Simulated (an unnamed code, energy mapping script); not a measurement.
# Spin model of LaCrSb3 from collinear orders, part 2 of 2

Aim: the exchange couplings of LaCrSb3 from the energies of a few collinear orders, and the ordering temperature that they give.

RPBE; plane waves, collinear spin, no spin–orbit coupling.

So far. Step 5 (Compensated +−+− start in cell A (20 atoms)): The run ends antiferromagnetic, 18.87 meV a magnetic atom above the parallel order of its cell (energies taken at zero occupation width, not the printed F). Step 6 (Run 5 (uncompensated +++−; cell A, 20 atoms)): The run ends ferrimagnetic, 44.52 meV a magnetic atom above the parallel order of its cell (energies taken at zero occupation width, not the printed F).

In doubt: warnings of the run leave room for a lower electronic state (steps 7, 8, 9), so energies may not be the lowest and differences between runs may mislead.

## Step 7: Run 6 (parallel; cell B, 40 atoms)

The parallel order again, as the reference for this cell.

File input.yaml:

```yaml
crystal:
  lattice:
    - [0.0, 0.0, -6.32443647]
    - [0.0, -12.4377344, 0.0]
    - [-13.38310124, 0.0, 0.0]
  atoms:
    - { symbol: La, position: [0.75, 0.24794873, 0.31051765] }
    - { symbol: La, position: [0.75, 0.74794873, 0.31051765] }
    - { symbol: La, position: [0.25, 0.25205127, 0.68948235] }
    - { symbol: La, position: [0.25, 0.75205127, 0.68948235] }
    - { symbol: La, position: [0.25, 0.00205127, 0.31051765] }
    - { symbol: La, position: [0.25, 0.50205127, 0.31051765] }
    - { symbol: La, position: [0.75, 0.49794873, 0.68948235] }
    - { symbol: La, position: [0.75, 0.99794873, 0.68948235] }
    - { symbol: Cr, position: [0.5, 0.125, 0.90956534], spin: 2.5 }
    - { symbol: Cr, position: [0.5, 0.625, 0.90956534], spin: 2.5 }
    - { symbol: Cr, position: [0.0, 0.375, 0.09043466], spin: 2.5 }
    - { symbol: Cr, position: [0.0, 0.875, 0.09043466], spin: 2.5 }
    - { symbol: Cr, position: [0.5, 0.375, 0.09043466], spin: 2.5 }
    - { symbol: Cr, position: [0.5, 0.875, 0.09043466], spin: 2.5 }
    - { symbol: Cr, position: [0.0, 0.125, 0.90956534], spin: 2.5 }
    - { symbol: Cr, position: [0.0, 0.625, 0.90956534], spin: 2.5 }
    - { symbol: Sb, position: [0.75, 0.19686863, 0.06326612] }
    - { symbol: Sb, position: [0.75, 0.69686863, 0.06326612] }
    - { symbol: Sb, position: [0.25, 0.30313137, 0.93673388] }
    - { symbol: Sb, position: [0.25, 0.80313137, 0.93673388] }
    - { symbol: Sb, position: [0.25, 0.05313137, 0.06326612] }
    - { symbol: Sb, position: [0.25, 0.55313137, 0.06326612] }
    - { symbol: Sb, position: [0.75, 0.44686863, 0.93673388] }
    - { symbol: Sb, position: [0.75, 0.94686863, 0.93673388] }
    - { symbol: Sb, position: [0.75, 0.000102567, 0.21691123] }
    - { symbol: Sb, position: [0.75, 0.500102568, 0.21691123] }
    - { symbol: Sb, position: [0.25, 0.499897432, 0.78308877] }
    - { symbol: Sb, position: [0.25, 0.999897432, 0.78308877] }
    - { symbol: Sb, position: [0.25, 0.249897433, 0.21691123] }
    - { symbol: Sb, position: [0.25, 0.749897433, 0.21691123] }
    - { symbol: Sb, position: [0.75, 0.250102568, 0.78308877] }
    - { symbol: Sb, position: [0.75, 0.750102568, 0.78308877] }
    - { symbol: Sb, position: [0.5, 0.125, 0.50145158] }
    - { symbol: Sb, position: [0.5, 0.625, 0.50145158] }
    - { symbol: Sb, position: [0.0, 0.375, 0.49854842] }
    - { symbol: Sb, position: [0.0, 0.875, 0.49854842] }
    - { symbol: Sb, position: [0.5, 0.375, 0.49854842] }
    - { symbol: Sb, position: [0.5, 0.875, 0.49854842] }
    - { symbol: Sb, position: [0.0, 0.125, 0.50145158] }
    - { symbol: Sb, position: [0.0, 0.625, 0.50145158] }
magnetization:
  spin_polarized: true
kpoints:
  mp_grid: { grid: [7, 4, 4] }
hamiltonian:
  xc: rpbe
scf:
  occupations: { method: fermi_dirac, width: 0.1 }
output:
  eigenvalues: true
```

On the command line:

```sh
dft run input.yaml --threads 8 --pin off --max-ram 61440MiB --backend cuda --events-out ev --progress --plain --runs-dir out
```

Numbers of over 12 decimals in the logs are rounded to 6 here.

The program printed:

```text
[...]
Crystal: 40 atoms, lattice volume = 1052.737 Å³
Basis set: ecut = 420 eV, 20565 PW (Γ)
Bands: 348, of which v1, the nominal top of the filled ones, is band 280 counted from 1 (279 counted from 0)
Symmetry: 16 space group operations
[...]
k-points: 36 of 112
[...]
Starting moments: Σ|m| = 20 μB on 8 of 40 sites
[...]
SCF iter   1: F=—  HF=-232890.547498 eV  |F-HF|=—  |Δ(HF+E_count)|=         —  Δρ=1.87e-1 (↑1.87e-1 ↓1.13e-1)  dr2=3.59e3  dr2_m=2.43e1  M=8.886 μB ∫|m|=8.987 μB  β_m=0.30  ethr=3.10e-3  ⟨swp⟩=6.8  Hψ=92520  notcnv=0
[...]
SCF iter   5: F=—  HF=-232993.450997 eV  |F-HF|=—  |Δ(HF+E_count)|=   4.84e-1  Δρ=7.54e-3 (↑7.54e-3 ↓6.14e-3)  dr2=7.44e0  dr2_m=2.57e-2  M=21.524 μB ∫|m|=26.612 μB  β_m=0.64  ethr=3.10e-3  ⟨swp⟩=13.3  Hψ=108276  notcnv=0  defer=190
[...]
SCF 1 converged in 16 iterations: F = -232992.690087 eV  dr2 = 4.40e-8
[...]
SCF converged after 16 iterations
[...]
```

It took 28 s on 1 × NVIDIA GB200 with 8 threads of Arm Neoverse V2, shared host; peak memory 2.3 GiB.

The run ends ferromagnetic. For each magnetic atom its energy differs from the parallel run of the first cell by 1.40 meV, an error that one common reference would have brought in.

## Step 8: Order 7: compensated ++−−+−+−, cell B of 40 atoms

This order reverses 1 of the 2 neighbours at 3.16 Å, 1 of the 2 neighbours at 3.94 Å and 3 of the 4 neighbours at 5.05 Å, counted for an average magnetic atom.

Edit input.yaml of step 7 so:

```diff
@@ -16,8 +16,8 @@
     - { symbol: Cr, position: [0.5, 0.625, 0.90956534], spin: 2.5 }
-    - { symbol: Cr, position: [0.0, 0.375, 0.09043466], spin: 2.5 }
-    - { symbol: Cr, position: [0.0, 0.875, 0.09043466], spin: 2.5 }
+    - { symbol: Cr, position: [0.0, 0.375, 0.09043466], spin: -2.5 }
+    - { symbol: Cr, position: [0.0, 0.875, 0.09043466], spin: -2.5 }
     - { symbol: Cr, position: [0.5, 0.375, 0.09043466], spin: 2.5 }
-    - { symbol: Cr, position: [0.5, 0.875, 0.09043466], spin: 2.5 }
+    - { symbol: Cr, position: [0.5, 0.875, 0.09043466], spin: -2.5 }
     - { symbol: Cr, position: [0.0, 0.125, 0.90956534], spin: 2.5 }
-    - { symbol: Cr, position: [0.0, 0.625, 0.90956534], spin: 2.5 }
+    - { symbol: Cr, position: [0.0, 0.625, 0.90956534], spin: -2.5 }
     - { symbol: Sb, position: [0.75, 0.19686863, 0.06326612] }
```

The program printed:

```text
[...]
Crystal: 40 atoms, lattice volume = 1052.737 Å³
Basis set: ecut = 420 eV, 20565 PW (Γ)
Bands: 348, of which v1, the nominal top of the filled ones, is band 280 counted from 1 (279 counted from 0)
Symmetry: 1 space group operations
[...]
k-points: 58 of 112 (time reversal used)
[...]
Starting moments: Σ|m| = 20 μB on 8 of 40 sites
[...]
SCF iter  21: F=-232992.202431 eV  HF=-232992.202431 eV  |F-HF|=4.13e-9  |Δ(HF+E_count)|=   5.47e-9  Δρ=2.61e-7 (↑2.60e-7 ↓2.61e-7)  dr2=5.33e-9  dr2_m=1.08e-10  M=-0.000 μB ∫|m|=26.511 μB  ethr=1.33e-11  ⟨swp⟩=14.0  Hψ=226874  notcnv=0
SCF 1 converged in 21 iterations: F = -232992.202431 eV  dr2 = 5.33e-9
[...]
SCF converged after 21 iterations
[...]
```

Wall time 3.8 min (1 × NVIDIA GB200 with 8 threads); peak memory 42 GiB.

The run ends antiferromagnetic, 69.76 meV a magnetic atom above the parallel order of its cell (energies taken at zero occupation width, not the printed F).

## Step 9: Run 8 (compensated +++−+−−−; cell B, 40 atoms)

This order reverses 1 of the 2 neighbours at 3.16 Å, 1 of the 2 neighbours at 3.94 Å and 2 of the 4 neighbours at 5.05 Å, counted for an average magnetic atom.

Edit input.yaml of step 8 so:

```diff
@@ -16,3 +16,3 @@
     - { symbol: Cr, position: [0.5, 0.625, 0.90956534], spin: 2.5 }
-    - { symbol: Cr, position: [0.0, 0.375, 0.09043466], spin: -2.5 }
+    - { symbol: Cr, position: [0.0, 0.375, 0.09043466], spin: 2.5 }
     - { symbol: Cr, position: [0.0, 0.875, 0.09043466], spin: -2.5 }
@@ -20,3 +20,3 @@
     - { symbol: Cr, position: [0.5, 0.875, 0.09043466], spin: -2.5 }
-    - { symbol: Cr, position: [0.0, 0.125, 0.90956534], spin: 2.5 }
+    - { symbol: Cr, position: [0.0, 0.125, 0.90956534], spin: -2.5 }
     - { symbol: Cr, position: [0.0, 0.625, 0.90956534], spin: -2.5 }
```

The program printed:

```text
[...]
Crystal: 40 atoms, lattice volume = 1052.737 Å³
Basis set: ecut = 420 eV, 20565 PW (Γ)
Bands: 348, of which v1, the nominal top of the filled ones, is band 280 counted from 1 (279 counted from 0)
Symmetry: 2 space group operations
[...]
k-points: 45 of 112 (time reversal used)
[...]
Starting moments: Σ|m| = 20 μB on 8 of 40 sites
[...]
SCF iter   1: F=—  HF=-232893.515028 eV  |F-HF|=—  |Δ(HF+E_count)|=         —  Δρ=1.51e-1 (↑1.51e-1 ↓1.51e-1)  dr2=3.39e3  dr2_m=2.43e1  M=-0.000 μB ∫|m|=6.676 μB  β_m=0.30  ethr=3.10e-3  ⟨swp⟩=6.7  Hψ=116247  notcnv=0
[...]
SCF iter   5: F=—  HF=-232993.239224 eV  |F-HF|=—  |Δ(HF+E_count)|=   3.50e-1  Δρ=7.25e-3 (↑7.24e-3 ↓7.25e-3)  dr2=7.53e0  dr2_m=6.87e-2  M=-0.000 μB ∫|m|=27.088 μB  β_m=0.65  ethr=3.10e-3  ⟨swp⟩=12.4  Hψ=124938  notcnv=0  defer=395
[...]
SCF 1 converged in 21 iterations: F = -232992.468592 eV  dr2 = 8.07e-9
[...]
SCF converged after 21 iterations
[...]
```

Wall time 69 s (1 × NVIDIA GB200 with 8 threads); peak memory 2.5 GiB.

The run ends antiferromagnetic, 30.94 meV a magnetic atom above the parallel order of its cell (energies taken at zero occupation width, not the printed F).

## Step 10: Mapping onto a Heisenberg model

Each energy difference is a sum of couplings weighted by the pairs that the order reverses. A few near shells are fitted to the differences by least squares. Energies are those extrapolated to zero occupation width, not the free energies F.

Energies from the parallel order of the same cell:

```
                         order  atoms  energy (meV a magnetic atom)  moments (μB)  moments kept as typed  opposed neighbours at 3.16, 3.94, 5.05 Å
            parallel in cell A     20                          0.00          2.78                    yes                                   0, 0, 0
    compensated ++−− in cell A     20                         25.49          2.75                    yes                                   2, 2, 0
    compensated +−−+ in cell A     20                        152.15          2.67                    yes                                   0, 2, 4
    compensated +−+− in cell A     20                         18.87          2.77                    yes                                   2, 0, 4
  uncompensated +++− in cell A     20                         44.52  2.66 to 2.84                    yes                                   1, 1, 2
            parallel in cell B     40                          0.00          2.79                    yes                                   0, 0, 0
compensated ++−−+−+− in cell B     40                         69.76  2.63 to 2.84                    yes                                   1, 1, 3
compensated +++−+−−− in cell B     40                         30.94  2.77 to 2.88                    yes                                   1, 1, 2
```

Fitted to E = −Σ J e·e over ordered pairs of unit vectors (J > 0 favours parallel moments):

```
 pair  distance (Å)  neighbours  J (meV)
Cr–Cr          3.16           2    -3.22
Cr–Cr          3.94           2     19.7
Cr–Cr          5.05           4     9.04
Cr–Cr          6.22           2     1.64
Cr–Cr          6.98           4    -5.19
```

These orders cannot tell some unfitted shells from fitted ones: the value at 3.16 Å holds J(3.16) + J(9.49), the value at 3.94 Å holds J(3.94) + 2 J(7.45) and the value at 6.22 Å holds J(6.22) + 2 J(8.87); other unfitted shells add to the values wholly or in part. No temperature is drawn.

The script's first fit left out a shell that the energies need; these couplings were computed anew from the same energies.

## Step 11: Beside the first set of runs

The first set of orders, under PBEsol, took 6.7 min of wall time summed over its finished orders (seed run apart), these 8.8 min.

```
        quantity  this set  first set
J at 3.16 Å, meV     -3.22      -2.12
J at 3.94 Å, meV      19.7       19.6
J at 5.05 Å, meV      9.04       8.61
J at 6.22 Å, meV      1.64       2.68
J at 6.98 Å, meV     -5.19      -4.91
```

The leading coupling stays at 19.7 meV, as the two sets treat the shell nearly alike.

## Step 12: Outcome

```
lowest order tried                                              : parallel
largest fitted value (a combination of shells), Cr–Cr at 3.94 Å : 19.7 meV
```

In words: Of the orders tried, LaCrSb3 prefers parallel moments under RPBE. How the layers stack magnetically is not fixed by these couplings. The coupling at 3.94 Å is 1.0 times that of the first set, at 1.3 times the wall time. The largest fitted value is 20 meV, at 3.94 Å. It is a combination of shells that these orders cannot split, so neither its size nor its sign can be laid on that pair alone. The orders also reverse pairs at 7.45 Å, which are not fitted, so the fitted values hold their part too. No fitted order reverses the pairs at 6.32 Å, so their coupling is unknown and is set to zero in the model. The 6 differences hold only 5 independent equations for a pair model, so the fit of 5 couplings has none to spare and its small miss tests the pair form alone. In the fitted orders moments change by up to 5.7 % against the parallel run of the same cell, so the mapping is rough. Every order is gapless on its mesh at this level. In a metal exchange reaches farther, and a short model of fixed moments is less apt. With a near shell that the orders cannot separate, no temperature is given.

[Logs and program files are shortened in this print: banners, set-up blocks, solver, clock and traceback lines can be left out without a mark of their own.]

[Logs are printed without paths, hosts, clocks, repeated set-up lines and the standing remarks that a program may print on its own settings, such as how far it seeks lower states.]

[Hosts, paths, dates, database ids (printed as entryN), source tags and the programs' standing remarks are cut or masked in the printed files.]

[Where a cell is said to come from a database of computed structures, the database is the Materials Project.]
